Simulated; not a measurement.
# Bands by layer and vacuum level of trilayer H-MoTe2, part 2 of 4

Aim: the bands that angle-resolved photoemission would see on trilayer H-MoTe2, and the vacuum level. Spin–orbit coupling is left out of the bands unless a step names it.

DFT, PBEsol, plane-wave PAW, default files, scalar-relativistic.

So far, gap on the k-mesh (eV): step 2 (relaxation) 0.482.

## (3) Bands by layer

The main run: bands along the zone's path, each state's share in the top and middle regions, the DOS and the planar potential.

The input, input.yaml:

```yaml
crystal:
  lattice:
    - [3.5182000002, 0.0, 0.0]
    - [-1.7591000001, 3.0468505758, 0.0]
    - [0.0, 0.0, 32.5787888]
  atoms:
    - { symbol: Te, position: [0.6666666667, 0.3333333333, 0.7571584594] }
    - { symbol: Mo, position: [0.3333333333, 0.6666666667, 0.7024391208] }
    - { symbol: Te, position: [0.6666666667, 0.3333333333, 0.6475914288] }
    - { symbol: Te, position: [0.3333333333, 0.6666666667, 0.5546928925] }
    - { symbol: Mo, position: [0.6666666667, 0.3333333333, 0.5] }
    - { symbol: Te, position: [0.3333333333, 0.6666666667, 0.4453071075] }
    - { symbol: Te, position: [0.6666666667, 0.3333333333, 0.3524085712] }
    - { symbol: Mo, position: [0.3333333333, 0.6666666667, 0.2975608792] }
    - { symbol: Te, position: [0.6666666667, 0.3333333333, 0.2428415406] }
kpoints:
  mp_grid: { grid: [12, 12, 1] }
scf:
  occupations: { method: fermi_dirac, width: 0.02 }
  n_extra_bands: 13
hamiltonian:
  xc: pbesol
  pseudopotentials: { kind: paw }
output:
  forces: true
  write_potential: true
  volumetric_format: []
  dos:
    projected: true
    de: 0.05
    e_range: [-30, 12]
    method: { smearing: { sigma: 0.12, scheme: gaussian } }
  eigenstates:
    kpoints:
      - [0.33333333, 0.33333333, 0.0]
      - [0.31666667, 0.31666667, 0.0]
      - [0.3, 0.3, 0.0]
      - [0.28333333, 0.28333333, 0.0]
      - [0.26666667, 0.26666667, 0.0]
      - [0.25, 0.25, 0.0]
      # [... 40 more points ...]
      - [0.36666667, 0.26666667, 0.0]
      - [0.35, 0.3, 0.0]
    e_range: [-8.0, 6.0]
    unfold:
      supercell_matrix: [[1, 0, 0], [0, 1, 0], [0, 0, 1]]
      layers:
        axis: 3
        edges: [0.120062, 0.324985, 0.417856, 0.582144, 0.675014, 0.879937]
```

Started as:

```bash
> dft run input.yaml --threads 4 --pin off --max-ram 11264MiB --backend cpu --events-out ev --progress --plain --runs-dir out
```

Numbers of over 12 decimals in the logs are rounded to 6 here.

The log of the run:

```text
[...]
Crystal: 9 atoms, lattice volume = 349.226 Å³
Basis set: ecut = 420 eV, 6787 PW (Γ), exchange–correlation on 48×48×450 points (8 copies of the dense FFT grid, shifted against one another)
Bands: 82, of which v1, the nominal top of the filled ones, is band 69 counted from 1 (68 counted from 0)
Symmetry: 12 space group operations
[...]
k-points: 19 of 144 (time reversal used)
[...]
SCF iter   1: F=—  HF=-56103.911824 eV  |F-HF|=—  |Δ(HF+E_count)|=         —  Δρ=4.71e-3  dr2=1.49e-1  ethr=1.77e-3  ⟨swp⟩=8.8  Hψ=6490  notcnv=0  defer=1
[...]
SCF iter  10: F=-56103.905910 eV  HF=-56103.905910 eV  |F-HF|=2.26e-8  |Δ(HF+E_count)|=   1.52e-7  Δρ=1.90e-6  dr2=3.30e-8  ethr=7.25e-11  ⟨swp⟩=16.6  Hψ=12621  notcnv=0
SCF 1 converged in 10 iterations: F = -56103.905910 eV  dr2 = 3.30e-8
[...]
NSCF: frozen V_eff on 48 k-points
[...]
SCF converged after 10 iterations
Free energy (F): -56103.905910 eV
[...]
Internal energy: -56103.905910 eV  (E = F + TS)
E sigma→0 (E₀):  -56103.905910 eV
Entropy (-TS):   -0.000001 eV (-0.000 meV/atom)
Fermi energy:    6.807146 eV
[...]
--- Forces (eV/Å), atoms counted from 1 ---
  atom   1  Te     0.00000000     0.00000000     0.13112644
  atom   2  Mo     0.00000000    -0.00000000     0.07815466
  atom   3  Te    -0.00000000     0.00000000     0.04266557
  atom   4  Te     0.00000000    -0.00000000     0.00947101
  atom   5  Mo     0.00000000     0.00000000    -0.00000000
  atom   6  Te    -0.00000000    -0.00000000    -0.00947101
  atom   7  Te    -0.00000000     0.00000000    -0.04266557
  atom   8  Mo     0.00000000    -0.00000000    -0.07815466
  atom   9  Te     0.00000000     0.00000000    -0.13112644
  max |Σ_I F_I| component: 1.39e-17 eV/Å
--- Band table (eV; the first three rows and the last of 19) ---
  k-point 0: bands = [... 65 lower, 5.2213, 5.4072, 6.5568, 6.6137, 9.0523, 9.0523, 9.1188, 9.1188, ... 9 higher]
  k-point 1: bands = [... 65 lower, 5.4157, 5.4560, 6.4046, 6.5477, 8.7345, 8.7730, 8.8760, 8.9540, ... 9 higher]
  k-point 2: bands = [... 65 lower, 5.4144, 5.4305, 5.8857, 6.0682, 8.1239, 8.1942, 8.3022, 8.3425, ... 9 higher]
  k-point 18: bands = [... 65 lower, 4.4936, 5.8511, 5.9904, 6.1343, 7.1555, 7.1674, 7.1728, 7.4008, ... 9 higher]
```

Elapsed: 38 s, on 4 threads of Intel Xeon Platinum 8375C at 2.90GHz (Ice Lake), shared host; peak memory 1.7 GiB.

Numbers from this step:

```
free energy                                                         : -56103.9059 eV
Fermi energy                                                        : 6.807 eV
gap on the k-mesh                                                   : 0.4326 eV
zero of energy                                                      : valence-band maximum
share of occupied states in no projected shell                      : 0.0112 of the occupied states in the window
ionisation potential, upper face                                    : 4.415 eV
upper vacuum level less the lowest empty level (Kohn–Sham affinity) : 4.035 eV
ionisation potential, lower face                                    : 4.415 eV
gap on the path                                                     : 0.38 eV
```

A(k,E), total over k along the path and E. Zero: valence-band maximum.

Values in eV⁻¹, 12 rows by 16 columns, each cell a mean:
```
2.2 2.0 2.1 2.6 3.1 4.7 7.9 5.8 3.5 3.2 4.1 4.4 5.1 3.7 2.3 2.2
4.3 2.3 2.3 2.4 5.2 7.7 4.7 6.8 7.4 4.1 2.2 1.4 1.3 2.7 2.9 4.3
2.6 6.0 5.4 5.9 4.4 0.4 0.2 0.2 1.7 5.2 6.1 6.1 5.8 6.0 5.6 2.4
2.9 1.4 1.7 1.5 0.3 1.0 2.1 1.7 0.3 0.2 0.4 0.4 0.5 0.4 1.2 3.0
3.2 3.0 2.5 1.6 2.8 2.2 0.7 1.3 2.5 1.2 0.6 2.2 2.9 3.0 3.1 3.2
0.6 1.9 4.0 6.2 6.5 7.1 8.3 7.8 7.8 8.4 7.3 5.1 4.0 2.8 1.3 0.6
3.0 2.5 3.2 3.8 5.3 7.3 6.8 7.2 5.3 3.6 4.9 4.9 4.8 4.3 3.9 3.1
4.1 5.8 4.4 5.1 4.7 1.5 1.0 1.2 3.1 4.4 2.0 2.1 2.7 3.8 5.2 4.2
5.4 3.8 5.1 3.9 1.2 0.3 0.1 0.2 0.8 2.7 4.3 2.4 2.1 2.3 2.5 5.3
6.4 5.3 3.2 2.0 1.6 1.6 1.3 1.5 1.6 1.6 3.3 4.0 2.9 3.2 4.9 6.3
0.2 0.2 0.1 0.1 0.8 1.2 2.1 1.6 1.2 0.5 0.2 1.8 3.0 3.1 1.5 0.2
0.1 0.0 0.0 0.0 0.0 0.1 0.1 0.1 0.0 0.0 0.0 0.1 0.1 0.1 0.1 0.1
```
Columns: k along the path (Å⁻¹) from 0 to 2.82; rows upwards: E (eV) from -7.51 to 3.44.

A(k,E), top over k along the path and E. Zero: valence-band maximum.

Values in eV⁻¹, 12 rows by 16 columns, each cell a mean:
```
0.49 0.56 0.60 0.67 0.71 1.09 1.92 1.46 0.85 0.73 0.92 1.17 1.38 1.08 0.60 0.49
1.15 0.53 0.51 0.46 1.06 1.62 0.71 1.26 1.54 0.93 0.60 0.33 0.26 0.63 0.81 1.16
0.72 1.86 1.65 1.71 1.21 0.09 0.03 0.04 0.50 1.35 1.63 1.75 1.71 1.76 1.55 0.68
0.85 0.35 0.40 0.33 0.05 0.13 0.26 0.20 0.06 0.06 0.10 0.10 0.13 0.12 0.33 0.87
0.94 0.87 0.72 0.42 0.56 0.51 0.20 0.31 0.46 0.21 0.16 0.54 0.67 0.77 0.88 0.94
0.14 0.39 0.88 1.53 1.73 1.99 2.43 2.22 2.16 2.22 1.91 1.27 0.99 0.61 0.24 0.13
0.66 0.51 0.66 0.89 1.25 1.96 1.86 2.02 1.36 0.83 1.07 1.15 1.10 0.99 0.90 0.66
1.08 1.57 1.20 1.27 1.16 0.33 0.21 0.25 0.77 1.08 0.40 0.44 0.61 0.87 1.29 1.09
1.07 0.62 1.06 0.93 0.33 0.09 0.03 0.04 0.21 0.66 1.17 0.71 0.58 0.58 0.46 1.04
1.20 1.04 0.60 0.40 0.43 0.48 0.35 0.42 0.46 0.37 0.62 0.82 0.59 0.67 1.04 1.18
0.03 0.03 0.02 0.02 0.11 0.22 0.47 0.34 0.17 0.07 0.03 0.30 0.54 0.54 0.21 0.03
0.01 0.01 0.01 0.01 0.01 0.01 0.02 0.01 0.01 0.01 0.01 0.01 0.02 0.02 0.01 0.01
```
Columns: k along the path (Å⁻¹) from 0 to 2.82; rows upwards: E (eV) from -7.51 to 3.44.

A(k,E), middle over k along the path and E. Zero: valence-band maximum.

Ten even steps from '_' (0.0 eV⁻¹) to '@' (4.0 eV⁻¹), each cell a mean:
```
--::..______..::::____..--..____::::::::--::::::::..__..----
______..........::==##%%%%%%++==::::----::::::--::::::..____
........::::::::--++%%**++**@@##==--..__....::..::::::......
++==--......::==**++::______..==**++--::__________..::--++++
__..--++++==++----______________..--==++++++======++++::..__
==++==--::..::::____________________..::----====------++++==
..______......________......______________________________..
..________________::--::::::--::________________________....
----==::....__..--..__________..--..______::::::::----------
______..--++##**==----++##**==--::--++**++++++++::..________
__....::--....====++++++--==****%%##**----::..__::--....____
----::..__----::**####@@@@@@##**--==++----::------==--::----
__....::++==::==::====______--==::..__--======--::..::::..__
----::==::..----==::............==--::____......::--==::::--
..::--....----++..______________..------::::::......::==::..
++**==--==----..__________________..--................--++++
--....----::____......______......__..==--..____________..--
####++==--::..______________________..::::--------==--++**##
____..________....______________......__::::....::::----..__
__________________..............____________::::::::..______
____________________________________________________________
____________________________________________________________
```
Columns: k along the path (Å⁻¹) from 0 to 2.82; rows upwards: E (eV) from -7.51 to 3.44.

Peaks of A(k,E) at the labelled points: for each region the eleven nearest the zero at most, each over 6 % of that point's highest, and the highest may be left out; weight and spread sum the levels within three half widths or 0.3 eV, so near peaks share levels. Peaks of the spectral function, the first 40 of 97 rows:

```tsv
point	weight on	E (eV)	A (1/eV)	weight near the peak	rms spread of levels (eV)
K	total	-3.07	7.556	2	0.055
K	total	-2.33	7.442	3	0.084
K	total	-2.17	10.01	3	0.084
K	total	-0.77	7.3	3	0.116
K	total	-0.63	7.853	3	0.116
K	total	-0.49	7.298	3	0.116
K	total	0.55	19.09	4	0.102
K	total	0.79	7.206	4	0.102
K	total	1.29	6.512	1	0
K	total	1.83	8.488	4	0.078
K	total	1.97	14.25	4	0.078
K	top	-2.33	2.313	0.656	0.098
K	top	-2.13	2.014	0.656	0.098
K	top	-0.75	1.471	0.885	0.1
K	top	-0.63	3.078	0.885	0.1
K	top	-0.49	2.134	0.885	0.1
K	top	0.55	5.871	1.1	0.086
K	top	0.79	1.457	1.1	0.086
K	top	1.29	2.27	0.354	0
K	top	1.83	1.894	1.073	0.08
K	top	1.99	3.758	1.073	0.08
K	top	2.03	3.722	1.073	0.08
K	middle	-3.19	2.29	0.692	0.054
K	middle	-3.07	2.891	0.692	0.054
K	middle	-2.19	4.539	0.854	0.04
K	middle	-0.77	3.684	0.964	0.138
K	middle	-0.49	2.533	0.964	0.138
K	middle	0.53	6.283	1.403	0.111
K	middle	0.79	2.832	1.403	0.111
K	middle	1.29	0.454	0.054	0
K	middle	1.83	3.517	1.313	0.056
K	middle	1.95	6.008	1.313	0.056
K	middle	3.33	4.626	0.83	0.052
Γ	total	-3.25	6.422	1	0
Γ	total	-2.29	39.81	7	0.018
Γ	total	-1.47	33.54	8	0.09
Γ	total	-1.21	8.303	8	0.09
Γ	total	-0.03	9.738	2	0.028
Γ	total	2.49	19.66	8	0.133
Γ	total	2.65	16.93	10	0.183
```

The DOS has structure finer than the step of the table below, so its rows give means over 1 eV, whole bins alone (the curve runs from -15.4 to 3.22 eV). Peaks (eV: height): total -3.0: 10.4, -1.9: 13.8, -1.2: 10.7, 1.3: 13.0; Te 5p -5.2: 6.31, -3.6: 5.49, -3.0: 5.29, -1.9: 7.09; Mo 4d -3.0: 4.58, -1.9: 6.09, -1.2: 6.24, 1.1: 9.03; Te 5s -11.1: 7.71; Mo 5s -12.9: 0.498, -12.5: 0.501, -12.1: 0.396, -5.5: 0.356.

* holds the states left over by the projection beside any projected weight of its own. The DOS by E, zero at the valence-band maximum; means over each step; values in states/eV/cell:

```tsv
E (eV)	total	Te 5p	Mo 4d	Te 5s	Mo 5s	Mo 5p*	Te 4d
-14	0.0702	0.00107	3.8e-4	0.0432	0.0255	5.3e-5	9.3e-7
-13	1.52	0.0796	0.0193	1.01	0.406	0.00497	7.9e-5
-12	4.36	0.291	0.207	3.47	0.356	0.0331	4.9e-4
-11	6.05	0.193	0.680	5.05	0.0931	0.0366	6.9e-4
-10	0.00241	1.3e-5	3.9e-4	0.00201	0	2.6e-6	6.7e-8
-9	0	0	0	0	0	0	0
-8	0	0	0	0	0	0	0
-7	0.0112	0.00826	0.00155	3.1e-4	9.9e-4	6.7e-5	2.3e-6
-6	2.87	2.08	0.479	0.0722	0.203	0.0294	0.00105
-5	6.46	4.49	1.54	0.169	0.183	0.0753	0.00286
-4	7.14	4.44	1.99	0.384	0.208	0.117	0.00395
-3	7.51	4.03	3.06	0.203	0.0833	0.130	0.00505
-2	10.1	5.27	4.33	0.252	0.0672	0.212	0.00528
-1	7.49	3.00	4.17	0.0980	0.0597	0.170	0.00293
0	0.648	0.273	0.317	0.0310	0.00928	0.0176	2.2e-4
1	9.62	2.50	6.43	0.167	0.182	0.337	0.00356
2	7.00	3.26	3.11	0.208	0.0454	0.361	0.00330
```

This run's widths, added to any smearing of the DOS itself: Gaussian 0.35 eV, Lorentzian 0.05 eV. The intensity by binding energy, zero at the valence-band maximum; values in % of the maximum within 13 eV:

```tsv
binding energy (eV)	21.2 eV	100 eV	150 eV	1486.7 eV	5414.7 eV
-1	0.302	0.199	0.307	0.300	0.171
0	3.43	2.29	3.42	3.85	2.54
1	87.6	48.7	86.8	76.9	36.0
2	98.6	66.0	98.6	98.6	57.3
3	71.1	47.4	71.0	71.6	41.9
4	48.3	43.8	51.3	58.6	42.4
5	45.9	40.3	46.8	55.2	40.0
6	14.6	14.2	14.7	20.5	16.7
7	0.342	0.343	0.384	0.464	0.364
8	0.152	0.212	0.221	0.248	0.214
9	0.105	0.266	0.243	0.263	0.266
10	0.138	0.770	0.634	0.663	0.762
11	12.9	91.4	73.3	75.4	89.9
12	-	50.3	37.3	41.1	51.9
13	-	15.3	11.1	12.7	16.5
14	-	0.423	0.327	0.379	0.473
15	-	0.129	0.106	0.116	0.133
```

Maxima picked by a test of local sharpness, so broad peaks and shoulders can be missing; peaks within 0.45 eV of a curve's cut are left out. Valence peaks, by row:

```tsv
photon energy (eV)	binding energy (eV)	height (% of the maximum within 13 eV)	main shell	its share (%)
21.2	5.207	53.59	Mo 4d	51.66
21.2	3.557	59.05	Mo 4d	62.88
21.2	2.957	71.99	Mo 4d	72.99
21.2	1.957	100	Mo 4d	72.23
21.2	1.157	94.43	Mo 4d	81.73
100	11.16	100	Te 5s	93.01
100	5.207	46.91	Te 5p	69.9
100	3.607	50.45	Te 5p	58.3
100	3.007	47.71	Te 5p	52.35
100	1.957	67.08	Te 5p	53.11
100	1.157	53.62	Mo 4d	52.88
150	11.16	79.07	Te 5s	82.27
150	5.207	53.99	Mo 4d	50.57
150	3.607	62.41	Mo 4d	58.04
150	2.957	71.77	Mo 4d	71.55
150	1.957	100	Mo 4d	70.68
150	1.157	93.82	Mo 4d	80.76
1487	11.16	82.74	Te 5s	86.36
1487	5.207	65.65	Te 5p	67.2
1487	3.607	67.44	Te 5p	54.78
1487	3.007	72.14	Mo 4d	49.09
1487	1.957	100	Mo 4d	49.34
1487	1.157	83.41	Mo 4d	63.07
5415	11.16	100	Te 5s	95.75
5415	5.257	48.44	Te 5p	85.5
5415	3.657	46.2	Te 5p	74.31
5415	3.007	42.19	Te 5p	74.72
5415	1.957	58.1	Te 5p	75.38
```

The planar mean, electrostatic potential oscillates, so the rows of the table below give means over windows of 2 Å about each position, cut where the curve ends. Its maxima inside the range that stand out by 2 % of the span (Å: eV): 8.0: -0.264, 11.4: -0.249, 13.0: 2.61, 14.5: -0.212, 18.1: -0.212, 19.5: 2.61, 21.1: -0.249, 24.6: -0.264. Its minima: 7.4: -3.69, 9.7: -14.9, 12.0: -3.76, 13.9: -3.81, 16.4: -14.7, 18.7: -3.81, 20.6: -3.76, 22.9: -14.9, 25.2: -3.69.

From the valence-band maximum. The planar mean, electrostatic potential by z; means over each step:

z (Å), planar mean, electrostatic potential (eV) and a bar from the least value:
```
        0        4.4 ##############################
        2        4.4 ##############################
        4        4.4 ##############################
        6        3.4 ############################
        8       -3.1 ##############
       10       -9.6 
       12       -1.1 ##################
       14       -1.1 ##################
       16       -9.7 
       18       -3.1 ##############
       20       -0.1 ####################
       22       -7.0 ######
       24       -5.5 #########
       26        1.4 ########################
       28        4.4 ##############################
       30        4.4 ##############################
       32        4.4 ##############################
```

Shapes are the site's partial DOS without matrix elements, which overweights lines from ligand s bands. Table of intensity, Mo L-beta2 by emission energy less the core level's binding energy, zero at the valence-band maximum; read off at these points:

```tsv
emission energy less the core level's binding energy (eV)	intensity, Mo L-beta2 (% of the unpolarised maximum)
-15.00	1.68
-14.50	1.99
-14.00	2.44
-13.50	3.14
-13.00	4.24
-12.50	5.98
-12.00	8.47
-11.50	11.0
-11.00	11.7
-10.50	9.56
-10.00	7.27
-9.50	6.19
-9.00	6.04
-8.50	6.53
-8.00	7.63
-7.50	9.52
-7.00	12.7
-6.50	18.1
-6.00	26.4
-5.50	36.5
-5.00	45.1
-4.50	52.8
-4.00	62.5
-3.50	73.8
-3.00	85.0
-2.50	94.3
-2.00	99.7
-1.88	100.0
-1.50	97.1
-1.00	83.5
-0.50	59.8
0.00	38.0
0.50	24.3
1.00	16.5
```

The spectra weight each projected shell by its atomic cross section (Dirac–Hartree–Slater) and angular factor, for unpolarised light with the analyser at 60° from the beam. Broadening, on top of any smearing of the DOS itself: a Gaussian of 0.35 eV and a Lorentzian of 0.05 eV plus 0 times the binding energy (full widths), Fermi edge at 20 K. Each atom is damped by exp[−depth/(λ cos θ)], θ = 30° from the normal, λ from the universal curve. Curves are cut 10 eV under the photon energy, above any shell that the free atom's threshold puts out of reach, or at the lower edge of the window: 11.2 eV at 21.2 eV, 15.4 eV at 100 eV, 15.4 eV at 150 eV, 15.4 eV at 1486.7 eV and 15.4 eV at 5414.7 eV. A star in tables and legends marks shells that hold the states left over by the projection (1.1 % of the filled ones), a stand-in for orbitals that the files don't project on. Dipole terms alone, which is rough above 3 keV; no background, satellites or final-state effects.

Share of each shell in the spectrum's area (%), by photon energy:

```tsv
shell	21.2 eV	100 eV	150 eV	1486.7 eV	5414.7 eV
Te 5s	0.1	37.9	22.8	24.0	41.7
Te 5p	31.0	36.1	22.8	39.3	47.4
Mo 5s	0.0	1.9	1.1	1.0	1.6
Mo 4d	68.8	23.2	53.1	35.2	9.1
```

Regions along c: top from 22.0 to 28.7 Å, middle from 13.6 to 19.0 Å.

States with weight above 0.08 nearest the zero at K of the zone, within the window kept, -6.4 to 3.5 eV (levels that the program groups as degenerate share a row):

```tsv
E (eV)	weight, total	weight, top	weight, middle
-0.76	1.00	0.17	0.56
-0.62	1.00	0.43	0.02
-0.48	1.00	0.28	0.38
0.54	1.00	0.00	0.99
0.55	1.00	0.46	0.01
0.56	1.00	0.46	0.00
0.79	1.00	0.19	0.41
1.30	1.00	0.35	0.05
1.83	1.00	0.22	0.41
1.95	1.00	0.01	0.85
```

States with weight above 0.08 nearest the zero at Γ of the zone, within the window kept, -6.4 to 3.5 eV (levels that the program groups as degenerate share a row):

```tsv
E (eV)	weight, total	weight, top	weight, middle
-2.30	1.00	0.22	0.27
-2.28	2.00	0.88	0.00
-2.28	2.00	0.80	0.18
-1.50	2.00	0.22	1.42
-1.46	2.00	0.81	0.00
-1.44	2.00	0.59	0.56
-1.39	1.00	0.40	0.09
-1.21	1.00	0.34	0.19
-0.06	1.00	0.09	0.54
0.00	1.00	0.14	0.32
```

States with weight above 0.08 nearest the zero at M of the zone, within the window kept, -6.4 to 3.5 eV (levels that the program groups as degenerate share a row):

```tsv
E (eV)	weight, total	weight, top	weight, middle
-1.34	1.00	0.40	0.02
-1.33	1.00	0.27	0.30
-1.11	1.00	0.13	0.53
-0.89	1.00	0.31	0.01
-0.72	1.00	0.18	0.41
0.84	1.00	0.16	0.65
0.89	1.00	0.46	0.00
0.93	1.00	0.31	0.33
1.11	1.00	0.23	0.44
1.27	1.00	0.44	0.01
```

The largest force component on a free atom is 0.131 eV/Å. The relaxation held a dispersion term that this run leaves out, so the two needn't agree; the term doesn't enter the levels.

(Part 2 of 4 ends here.)

[Logs are printed without paths, hosts, clocks, repeated set-up lines and the standing remarks that a program may print on its own settings, such as how far it seeks lower states.]

[Hosts, paths, dates, database ids (printed as entryN), source tags and the programs' standing remarks are cut or masked in the printed files.]

[Maps of the electrostatic potential energy from the program leave out the sawtooth potential of an applied field or a dipole correction, so their vacuum need not be flat; work functions include it.]
